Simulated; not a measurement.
## The substitutional impurity Bi_O in RbIO3 (R3m) at charge −1

Wanted: the geometry of Bi_O at charge −1 in RbIO3 (R3m), and the states that it brings. We take a cell of 60 host atoms with 1 O taken out and 1 Bi put in.

Program: an electronic-structure code. Level of theory: plane-wave PAW DFT, PBEsol; relaxation and single points of a defect supercell at fixed charge in a uniform background. Results are calculated unless marked as measured.

## 1. Starting point

The cell holds 60 atoms: 12 Rb, 12 I, 35 O and 1 Bi. Its edges and angles: a = 10.058 Å, b = 10.058 Å, c = 12.619 Å, α = 71.7°, β = 71.7°, γ = 65.8°. It derives from RbIO3 (space group R3m). Nearest the centre at fractional (0.520, 0.372, 0.388): Bi23 at 0.00 Å, I11 at 1.83 Å, I40 at 2.67 Å, O14 at 2.80 Å, O29 at 2.80 Å, Rb5 at 3.04 Å, Rb32 at 3.18 Å, Rb4 at 3.18 Å. The cell carries charge −1.

The host's dielectric constants go in as inputs: (4.11, 4.11, 3.51) for the electrons alone, (9.15, 9.15, 7.48) with the ions, from a response run on this crystal (DFPT, PBEsol) at that run's own cell.

The cell's shortest repeat is 10.1 Å.

## 2. Geometry, PBEsol

Each atom starts 0.05 Å or so off its site in a random direction. Forces are taken at one point at (¼, ¼, ¼). The cell holds 1 electron more than the neutral one, with a uniform background that keeps it neutral on the whole.

File qm1.relax/input.yaml:

```yaml
crystal:
  lattice:
    - [-3.1548727, 5.46439986, 7.83265126]
    - [6.3097454, 5.0e-08, 7.8326513]
    - [6.3097454, 10.92879962, -7.0e-08]
  atoms:
    - { symbol: Rb, position: [0.2571769, 0.2571769, 0.37141155] }
    - { symbol: Rb, position: [0.2571769, 0.59051023, 0.03807822] }
    - { symbol: Rb, position: [0.2571769, 0.92384356, 0.20474488] }
    - { symbol: Rb, position: [0.7571769, 0.09051023, 0.28807822] }
    - { symbol: Rb, position: [0.7571769, 0.42384356, 0.45474488] }
    - { symbol: Rb, position: [0.7571769, 0.7571769, 0.12141155] }
    - { symbol: I, position: [0.00137521, 0.00137521, 0.49931239] }
    - { symbol: I, position: [0.00137521, 0.33470854, 0.16597906] }
    - { symbol: I, position: [0.00137521, 0.66804188, 0.33264573] }
    - { symbol: I, position: [0.50137521, 0.16804188, 0.08264573] }
    - { symbol: I, position: [0.50137521, 0.50137521, 0.24931239] }
    - { symbol: I, position: [0.50137521, 0.83470854, 0.41597906] }
    - { symbol: O, position: [0.29807874, 0.26011985, 0.11045035] }
    - { symbol: O, position: [0.29807874, 0.59345319, 0.27711702] }
    - { symbol: O, position: [0.29807874, 0.92678652, 0.44378368] }
    - { symbol: O, position: [0.79807874, 0.09345319, 0.02711702] }
    - { symbol: O, position: [0.79807874, 0.42678652, 0.19378368] }
    - { symbol: O, position: [0.79807874, 0.76011985, 0.36045035] }
    - { symbol: O, position: [0.01960958, 0.20525569, 0.3045491] }
    - { symbol: O, position: [0.01960958, 0.53858902, 0.47121577] }
    - { symbol: O, position: [0.01960958, 0.87192235, 0.13788244] }
    - { symbol: O, position: [0.51960958, 0.03858902, 0.22121577] }
    - { symbol: Bi, position: [0.51960958, 0.37192235, 0.38788244] }
    - { symbol: O, position: [0.51960958, 0.70525569, 0.0545491] }
    - { symbol: O, position: [0.01960958, 0.20525569, 0.08301827] }
    - { symbol: O, position: [0.01960958, 0.53858902, 0.24968493] }
    - { symbol: O, position: [0.01960958, 0.87192235, 0.4163516] }
    - { symbol: O, position: [0.51960958, 0.03858902, -0.00031507] }
    - { symbol: O, position: [0.51960958, 0.37192235, 0.1663516] }
    - { symbol: O, position: [0.51960958, 0.70525569, 0.33301827] }
    - { symbol: Rb, position: [0.2571769, 0.2571769, 0.87141155] }
    - { symbol: Rb, position: [0.2571769, 0.59051023, 0.53807822] }
    - { symbol: Rb, position: [0.2571769, 0.92384356, 0.70474488] }
    - { symbol: Rb, position: [0.7571769, 0.09051023, 0.78807822] }
    - { symbol: Rb, position: [0.7571769, 0.42384356, 0.95474488] }
    - { symbol: Rb, position: [0.7571769, 0.7571769, 0.62141155] }
    - { symbol: I, position: [0.00137521, 0.00137521, 0.99931239] }
    - { symbol: I, position: [0.00137521, 0.33470854, 0.66597906] }
    - { symbol: I, position: [0.00137521, 0.66804188, 0.83264573] }
    - { symbol: I, position: [0.50137521, 0.16804188, 0.58264573] }
    - { symbol: I, position: [0.50137521, 0.50137521, 0.74931239] }
    - { symbol: I, position: [0.50137521, 0.83470854, 0.91597906] }
    - { symbol: O, position: [0.29807874, 0.26011985, 0.61045035] }
    - { symbol: O, position: [0.29807874, 0.59345319, 0.77711702] }
    - { symbol: O, position: [0.29807874, 0.92678652, 0.94378368] }
    - { symbol: O, position: [0.79807874, 0.09345319, 0.52711702] }
    - { symbol: O, position: [0.79807874, 0.42678652, 0.69378368] }
    - { symbol: O, position: [0.79807874, 0.76011985, 0.86045035] }
    - { symbol: O, position: [0.01960958, 0.20525569, 0.8045491] }
    - { symbol: O, position: [0.01960958, 0.53858902, 0.97121577] }
    - { symbol: O, position: [0.01960958, 0.87192235, 0.63788244] }
    - { symbol: O, position: [0.51960958, 0.03858902, 0.72121577] }
    - { symbol: O, position: [0.51960958, 0.37192235, 0.88788244] }
    - { symbol: O, position: [0.51960958, 0.70525569, 0.5545491] }
    - { symbol: O, position: [0.01960958, 0.20525569, 0.58301827] }
    - { symbol: O, position: [0.01960958, 0.53858902, 0.74968493] }
    - { symbol: O, position: [0.01960958, 0.87192235, 0.9163516] }
    - { symbol: O, position: [0.51960958, 0.03858902, 0.49968493] }
    - { symbol: O, position: [0.51960958, 0.37192235, 0.6663516] }
    - { symbol: O, position: [0.51960958, 0.70525569, 0.83301827] }
  host:
    repeats: [1, 1, 2]
    atoms:
      - { symbol: Rb, position: [0.2571769, 0.2571769, 0.7428231] }
      - { symbol: Rb, position: [0.2571769, 0.59051023, 0.07615644] }
      # ... 28 more atoms of the perfect host
total_charge: -1
basis:
  ecutwfc: 420
  xc_grid: 2
hamiltonian:
  xc: pbesol
kpoints:
  mp_grid: { grid: [1, 1, 1], shift: [0.25, 0.25, 0.25] }
scf:
  occupations: { method: fixed }
  max_iter: 100
output:
  forces: true
  charged_corrections:
    epsilon: [4.11, 4.11, 3.51]
    static_epsilon: [9.15, 9.15, 7.48]
    defect_position: [0.51961, 0.371922, 0.387882]
relax:
  f_tol: 0.02
  max_steps: 80
  random_displacement: { amplitude: 0.05, seed: 1443 }
checkpoint:
  write: "../qm1.relax.run"
  compress: false
  write_wavefunctions: true
  write_every: 100000
```

Launch:

```sh
$ dft run input.yaml --threads 4 --pin off --max-ram 7536MiB --backend cpu --events-out ev --progress --plain --runs-dir out
```

Numbers of over 12 decimals in the logs are rounded to 6 here.

What it wrote:

```text
[... repeated set-up lines and file paths are left out, and long positions are rounded to six places ...]
Engine: dft, aarch64-unknown-linux-gnu
Pseudopotentials: kind: paw
Pseudopotential: Rb, paw, valence charge 9, recommended cutoff 420 eV (normal), Rb.paw
Pseudopotential: I, paw, valence charge 17, recommended cutoff 420 eV (normal), I.paw
Pseudopotential: O, paw, valence charge 6, recommended cutoff 420 eV (normal), O.paw
Pseudopotential: Bi, paw, valence charge 15, recommended cutoff 420 eV (normal), Bi.paw
Functional definition: PBEsol
  exchange = pbesol_x
  correlation = pbesol_c
Crystal: 60 atoms, lattice volume = 1080.247 Å³
Basis set: ecut = 420 eV, 21113 PW (Γ), exchange–correlation on 144×144×180 points (8 copies of the dense FFT grid, shifted against one another)
Bands: 329, of which v1, the nominal top of the filled ones, is band 269 counted from 1 (268 counted from 0)
Symmetry: 1 space group operations
k-points: 1
Non-local potential: Rb, projectors of the file, l = 0: 3, l = 1: 2, l = 2: 2
Non-local potential: I, projectors of the file, l = 0: 2, l = 1: 2, l = 2: 2, l = 3: 2
Non-local potential: O, projectors of the file, l = 0: 2, l = 1: 2, l = 2: 1
Non-local potential: Bi, projectors of the file, l = 0: 2, l = 1: 2, l = 2: 2, l = 3: 2
PAW form: soft (Blöchl's): semilocal exchange-correlation on the pseudo side does not see the compensation charge
PAW frozen core: Rb, regenerated for the run's functional, and the local potential with it (the file was generated under x = pbe(κ = 0.804, μ = 0.219515), c = pbe(β = 0.066725))
PAW frozen core: I, regenerated for the run's functional, and the local potential with it (the file was generated under x = pbe(κ = 0.804, μ = 0.219515), c = pbe(β = 0.066725))
PAW frozen core: O, regenerated for the run's functional, and the local potential with it (the file was generated under x = pbe(κ = 0.804, μ = 0.219515), c = pbe(β = 0.066725))
PAW frozen core: Bi, regenerated for the run's functional, and the local potential with it (the file was generated under x = pbe(κ = 0.804, μ = 0.219515), c = pbe(β = 0.066725))
PAW one-centre angular grid: Rb, 110 points (default); XC on 64 Gauss nodes
PAW one-centre angular grid: I, 590 points (default); XC on 64 Gauss nodes
PAW one-centre angular grid: O, 110 points (default); XC on 64 Gauss nodes
PAW one-centre angular grid: Bi, 590 points (default); XC on 64 Gauss nodes
Initial density: superposition of atomic densities (neutral atoms scaled as one to the charged cell's electrons: chi_scale 0, normalization atom), corrected by the library's trained network
Initial wavefunctions: pseudopotential atomic-orbital guess
Functional: x = pbesol(κ = 0.804, μ = 0.123457), c = pbesol(β = 0.046)
SCF iter   1: F=—  HF=-159606.319461 eV  |F-HF|=—  |Δ(HF+E_count)|=         —  Δρ=1.61e-2  dr2=3.01e0  ethr=1.77e-3  ⟨swp⟩=6.0  Hψ=1154  notcnv=0  defer=58
preconditioner: auto → Resta (q_TF=auto, 2.429 Å⁻¹)  ε∞=3.7  [insulator: Δε(μ)=2.035 eV  Ē_g=13.460 eV  n_scr=258 (ndim 8)  ℏωp=22.3 eV  f_vac=0.047  ε∞_Penn≈3.7]
SCF iter   2: F=—  HF=-159605.585488 eV  |F-HF|=—  |Δ(HF+E_count)|=   7.34e-1  Δρ=5.18e-3  dr2=3.17e-1  ethr=5.59e-4  ⟨swp⟩=3.0  Hψ=529  notcnv=0  defer=58
SCF iter   3: F=—  HF=-159605.513725 eV  |F-HF|=—  |Δ(HF+E_count)|=   7.18e-2  Δρ=2.05e-3  dr2=8.96e-2  ethr=5.89e-5  ⟨swp⟩=3.0  Hψ=474  notcnv=0  defer=58
SCF iter   4: F=—  HF=-159605.497669 eV  |F-HF|=—  |Δ(HF+E_count)|=   1.61e-2  Δρ=1.78e-3  dr2=3.70e-2  ethr=1.67e-5  ⟨swp⟩=3.0  Hψ=461  notcnv=0  defer=58
SCF iter   5: F=—  HF=-159605.489876 eV  |F-HF|=—  |Δ(HF+E_count)|=   7.79e-3  Δρ=4.02e-4  dr2=2.63e-3  ethr=6.87e-6  ⟨swp⟩=3.0  Hψ=547  notcnv=0  defer=58
SCF iter   6: F=—  HF=-159605.489234 eV  |F-HF|=—  |Δ(HF+E_count)|=   6.41e-4  Δρ=1.81e-4  dr2=4.37e-4  ethr=4.88e-7  ⟨swp⟩=3.0  Hψ=458  notcnv=0  defer=58
SCF iter   7: F=—  HF=-159605.489280 eV  |F-HF|=—  |Δ(HF+E_count)|=   4.57e-5  Δρ=1.28e-4  dr2=1.79e-4  ethr=8.13e-8  ⟨swp⟩=2.0  Hψ=459  notcnv=0  defer=58
SCF iter   8: F=-159605.489275 eV  HF=-159605.489271 eV  |F-HF|=4.40e-6  |Δ(HF+E_count)|=   9.37e-6  Δρ=2.67e-5  dr2=7.76e-6  ethr=1.86e-9  ⟨swp⟩=4.0  Hψ=1267  notcnv=0
SCF 1 converged in 8 iterations: F = -159605.489275 eV  dr2 = 7.76e-6
  greatest PAW one-centre occupation: 1.002 electrons in one spin orbital (limit 2), on the I atom at site 10 (counted from 0), in its partial waves of l = 2
relax step   1: F+E_penalty+E_count = -159605.48927525 eV  Δ(F+E_penalty+E_count) = +0.000e0 eV  max|allowed force component| = 4.162e1 eV/Å  Δτ_max = 0.0000 Å  (8 SCF iters, dr2 threshold 1.00e-5 eV, accepted)
[... the SCF cycles and remarks between the steps are left out from here to the last step ...]
relax step   2: F+E_penalty+E_count = -159614.85103166 eV  Δ(F+E_penalty+E_count) = -9.362e0 eV  max|allowed force component| = 8.468e0 eV/Å  Δτ_max = 0.1950 Å  (7 SCF iters, dr2 threshold 1.00e-4 eV, accepted)
relax step   3: F+E_penalty+E_count = -159617.86273605 eV  Δ(F+E_penalty+E_count) = -3.012e0 eV  max|allowed force component| = 3.827e0 eV/Å  Δτ_max = 0.1946 Å  (7 SCF iters, dr2 threshold 1.00e-4 eV, accepted)
relax step   4: F+E_penalty+E_count = -159619.12635568 eV  Δ(F+E_penalty+E_count) = -1.264e0 eV  max|allowed force component| = 9.625e-1 eV/Å  Δτ_max = 0.1958 Å  (7 SCF iters, dr2 threshold 1.00e-4 eV, accepted)
relax step   5: F+E_penalty+E_count = -159619.68469387 eV  Δ(F+E_penalty+E_count) = -5.583e-1 eV  max|allowed force component| = 5.552e-1 eV/Å  Δτ_max = 0.1950 Å  (7 SCF iters, dr2 threshold 5.86e-5 eV, accepted)
relax step   6: F+E_penalty+E_count = -159619.90942514 eV  Δ(F+E_penalty+E_count) = -2.247e-1 eV  max|allowed force component| = 9.360e-1 eV/Å  Δτ_max = 0.2000 Å  (8 SCF iters, dr2 threshold 1.95e-5 eV, accepted)
relax step   7: F+E_penalty+E_count = -159619.99280633 eV  Δ(F+E_penalty+E_count) = -8.338e-2 eV  max|allowed force component| = 2.638e-1 eV/Å  Δτ_max = 0.1254 Å  (7 SCF iters, dr2 threshold 1.00e-4 eV, accepted)
relax step   8: F+E_penalty+E_count = -159620.01645052 eV  Δ(F+E_penalty+E_count) = -2.364e-2 eV  max|allowed force component| = 1.236e-1 eV/Å  Δτ_max = 0.0374 Å  (7 SCF iters, dr2 threshold 5.53e-6 eV, accepted)
relax step   9: F+E_penalty+E_count = -159620.01416367 eV  Δ(F+E_penalty+E_count) = +2.287e-3 eV  max|allowed force component| = 1.158e-1 eV/Å  Δτ_max = 0.1086 Å  (9 SCF iters, dr2 threshold 1.21e-6 eV, rejected (line search))
relax step  10: F+E_penalty+E_count = -159620.03157050 eV  Δ(F+E_penalty+E_count) = -1.512e-2 eV  max|allowed force component| = 5.447e-2 eV/Å  Δτ_max = 0.0524 Å  (10 SCF iters, accepted)
relax step  11: F+E_penalty+E_count = -159620.02950241 eV  Δ(F+E_penalty+E_count) = +2.068e-3 eV  max|allowed force component| = 1.487e-1 eV/Å  Δτ_max = 0.0777 Å  (9 SCF iters, dr2 threshold 5.76e-7 eV, rejected (line search))
relax step  12: F+E_penalty+E_count = -159620.03546392 eV  Δ(F+E_penalty+E_count) = -3.893e-3 eV  max|allowed force component| = 2.720e-2 eV/Å  Δτ_max = 0.0376 Å  (9 SCF iters, accepted)
relax step  13: F+E_penalty+E_count = -159620.03616847 eV  Δ(F+E_penalty+E_count) = -7.046e-4 eV  max|allowed force component| = 2.906e-2 eV/Å  Δτ_max = 0.0328 Å  (9 SCF iters, accepted)
SCF iter   1: F=—  HF=-159620.037669 eV  |F-HF|=—  |Δ(HF+E_count)|=         —  Δρ=5.91e-4  dr2=1.88e-3  ethr=2.81e-6  ⟨swp⟩=5.0  Hψ=672  notcnv=0  defer=58
SCF iter   2: F=—  HF=-159620.037345 eV  |F-HF|=—  |Δ(HF+E_count)|=   3.24e-4  Δρ=3.11e-4  dr2=4.56e-4  ethr=3.50e-7  ⟨swp⟩=3.0  Hψ=556  notcnv=0  defer=58
SCF iter   3: F=—  HF=-159620.037286 eV  |F-HF|=—  |Δ(HF+E_count)|=   5.89e-5  Δρ=1.58e-4  dr2=2.61e-4  ethr=8.48e-8  ⟨swp⟩=2.0  Hψ=459  notcnv=0  defer=58
SCF iter   4: F=—  HF=-159620.037245 eV  |F-HF|=—  |Δ(HF+E_count)|=   4.16e-5  Δρ=3.08e-5  dr2=9.50e-6  ethr=4.85e-8  ⟨swp⟩=2.0  Hψ=441  notcnv=0  defer=58
SCF iter   5: F=—  HF=-159620.036669 eV  |F-HF|=—  |Δ(HF+E_count)|=   5.76e-4  Δρ=1.76e-5  dr2=3.05e-6  ethr=1.77e-9  ⟨swp⟩=2.0  Hψ=468  notcnv=0  defer=58
SCF iter   6: F=—  HF=-159620.036669 eV  |F-HF|=—  |Δ(HF+E_count)|=   1.90e-7  Δρ=6.08e-6  dr2=3.06e-7  ethr=5.66e-10  ⟨swp⟩=2.0  Hψ=461  notcnv=0  defer=58
SCF iter   7: F=-159620.036669 eV  HF=-159620.036669 eV  |F-HF|=3.51e-8  |Δ(HF+E_count)|=   1.20e-7  Δρ=3.06e-6  dr2=9.74e-8  ethr=1.86e-11  ⟨swp⟩=4.0  Hψ=1028  notcnv=0
SCF 14 converged in 7 iterations: F = -159620.036669 eV  dr2 = 9.74e-8
relax step  14: F+E_penalty+E_count = -159620.03666898 eV  Δ(F+E_penalty+E_count) = -5.005e-4 eV  max|allowed force component| = 1.306e-2 eV/Å  Δτ_max = 0.0066 Å  (7 SCF iters, accepted)
NSCF: frozen V_eff on 1 k-points
the band table was solved once a step of the walk had ended and its energy, with any forces and stress, was formed, with the checks that follow a solve (1519 applications of the Hamiltonian). They found nothing against the state; [...]
SCF converged after 7 iterations
Free energy (F): -159620.036669 eV
Harris-Foulkes:  -159620.036669 eV  (|F-HF|=3.51e-8)
Internal energy: -159620.036669 eV  (E = F + TS)
E sigma→0 (E₀):  -159620.036669 eV
Fermi energy:    7.582027 eV
--- Per-component energies (eV) ---
  E_band       = -5841.719842
  E_kinetic    = 11049.672046
  E_local      = -47109.482294  (includes V_loc(G=0)·N_el)
  E_nonlocal   = 3273.933089
  E_hartree    = 20257.632193
  E_xc         = -5802.174129
  E_vxc        = -6624.837344  (∫ρ·V_xc dr)
  E_paw        = -103482.508298  (= ΣΔE_a)
  E_vpaw       = -6946.354962  (= ΣTr[D̂ρ^β])
  E_aug_tail   = 0.085157  (compensation charges beyond the density's cutoff)
  E_ewald      = -37814.949016
  E_core_change = 7.754583  (= ΣΔE_core)
  E_smearing   = -0.000000  (= −TS)
  E_closure    = 0.000000  (closes the sum)
  E_deformation_potential = -14.106719  (in the stress; not in F)
  Σ components = -159620.036669   (vs F -159620.036669, Δ=0.00e0)
--- Forces (eV/Å), atoms counted from 1 ---
  atom   1  Rb     0.00041015    -0.00248237    -0.00006774
  atom   2  Rb    -0.00011099     0.00379056     0.00019247
  [... 1 atom left out ...]
  atom   4  Rb    -0.00191910     0.00080155    -0.00208231
  atom   5  Rb    -0.00281649    -0.00009645     0.00219865
  [... 5 atoms left out ...]
  atom  11  I      0.00030645    -0.01252111     0.00329406
  [... 2 atoms left out ...]
  atom  14  O      0.00029792    -0.00024941     0.00095771
  [... 8 atoms left out ...]
  atom  23  Bi     0.00623719     0.00436499    -0.00491644
  [... 5 atoms left out ...]
  atom  29  O      0.00290036     0.00364767     0.00745538
  atom  30  O     -0.00067704     0.00367961    -0.00357226
  [... 1 atom left out ...]
  atom  32  Rb    -0.00079250    -0.00030819    -0.00022681
  [... 7 atoms left out ...]
  atom  40  I      0.00710046     0.00408122     0.00040688
  [... 2 atoms left out ...]
  atom  43  O     -0.00218234     0.00152376    -0.00362101
  [... 17 atoms left out ...]
  max |Σ_I F_I| component: 5.14e-5 eV/Å
--- Charged-cell corrections in eV (Makov–Payne, q = -1.000 e, ε = [9.150, 9.150, 7.480]) ---
  F (periodic)     = -159620.036669  (uncorrected; the corrections below are reported, never added to it)
  E_corr1          = +0.232761  (monopole, q²α_M/2ε̄L, of the cell on which ε is isotropic)
  F Makov-Payne    = -159619.803908  (F + E_corr1; no measured alignment; for a localised charge, not one spread in a band: unchecked)
  no potential alignment in this run, which stands beside a crystal: run the host's input off dft write-host-input, and read the two finished runs by dft place-levels (neither reads a slab, a wire or a sheet, whose cell leaves a vacuum)
--- Band table (eV) ---
  k-point 0: bands = ["-40.9613", "-40.9565", "-40.9556", "-40.9521", [... 321 left out ...] "14.5378", "14.5767", "14.6616", "14.6941"]
--- Relaxed structure (14 steps of the walk, 12 accepted, 0 SCFs on fresh bases) ---
  F+E_penalty+E_count = -159620.03666898 eV   max|allowed force component| = 1.306e-2 eV/Å
  atoms:
    - { symbol: Rb, position: [0.252830, 0.255394, 0.368296] }
    - { symbol: Rb, position: [0.251157, 0.601137, 0.024881] }
    [... 1 atom left out ...]
    - { symbol: Rb, position: [0.788180, 0.063309, 0.274823] }
    - { symbol: Rb, position: [0.801198, 0.448041, 0.458427] }
    [... 5 atoms left out ...]
    - { symbol: I, position: [0.484690, 0.522627, 0.216781] }
    [... 2 atoms left out ...]
    - { symbol: O, position: [0.276019, 0.622124, 0.245800] }
    [... 8 atoms left out ...]
    - { symbol: Bi, position: [0.558494, 0.348432, 0.413719] }
    [... 5 atoms left out ...]
    - { symbol: O, position: [0.495109, 0.397757, 0.128137] }
    - { symbol: O, position: [0.516851, 0.730340, 0.315436] }
    [... 1 atom left out ...]
    - { symbol: Rb, position: [0.245621, 0.612386, 0.543179] }
    [... 7 atoms left out ...]
    - { symbol: I, position: [0.486085, 0.142476, 0.605755] }
    [... 2 atoms left out ...]
    - { symbol: O, position: [0.279674, 0.224641, 0.649970] }
    [... 17 atoms left out ...]
```

Wall time 4.6 min (4 threads of Arm Neoverse V1, shared host); peak memory 2.3 GiB; 17 min of CPU time.

The steps of the relaxation:

```tsv
step	energy less that of the first step (eV)	largest force component (eV/Å)
1	0.0000	41.6248
2	-9.3618	8.4678
3	-12.3735	3.8272
4	-13.6371	0.9625
5	-14.1954	0.5552
6	-14.4201	0.9360
7	-14.5035	0.2638
8	-14.5272	0.1236
9	-14.5249	0.1158
10	-14.5423	0.0545
11	-14.5402	0.1487
12	-14.5462	0.0272
13	-14.5469	0.0291
14	-14.5474	0.0131
```

Relaxation steps 9, 11 were tried and not accepted.

The atoms that moved most (Å, from the sites as typed, ahead of the random displacement, the mean shift of all atoms taken out):

```tsv
atom	dx	dy	dz	length
O58	0.044	0.381	-0.513	0.640
Rb5	0.039	0.283	0.538	0.609
O29	0.001	-0.550	0.014	0.550
O43	0.086	0.333	-0.419	0.542
Bi23	-0.106	0.497	0.124	0.523
O52	0.083	0.381	-0.323	0.506
O14	0.055	-0.461	0.055	0.467
I11	-0.017	-0.445	0.039	0.447
```

The largest force component ends at 0.0131 eV/Å, within the tolerance of 0.02 eV/Å. The energy fell by 14.55 eV, counted from the randomly displaced start.

Neighbours of Bi23 at the end:

```tsv
atom	distance (Å)
I11	2.675
I40	2.770
O46	3.154
O59	3.174
Rb5	3.241
O17	3.307
Rb4	3.438
Rb32	3.503
O30	3.534
```

(Part 1 of 2 ends here.)

[Logs are printed without paths, hosts, clocks, repeated set-up lines and the standing remarks that a program may print on its own settings, such as how far it seeks lower states.]

[Hosts, paths, dates, database ids (printed as entryN), source tags and the programs' standing remarks are cut or masked in the printed files.]

[A defect's name tells the site on which it was built; relaxed atoms can leave that site.]

[For some hosts the program warned that the k-mesh of the response run may be too coarse for force constants and the static dielectric constant; such warnings are not shown here.]
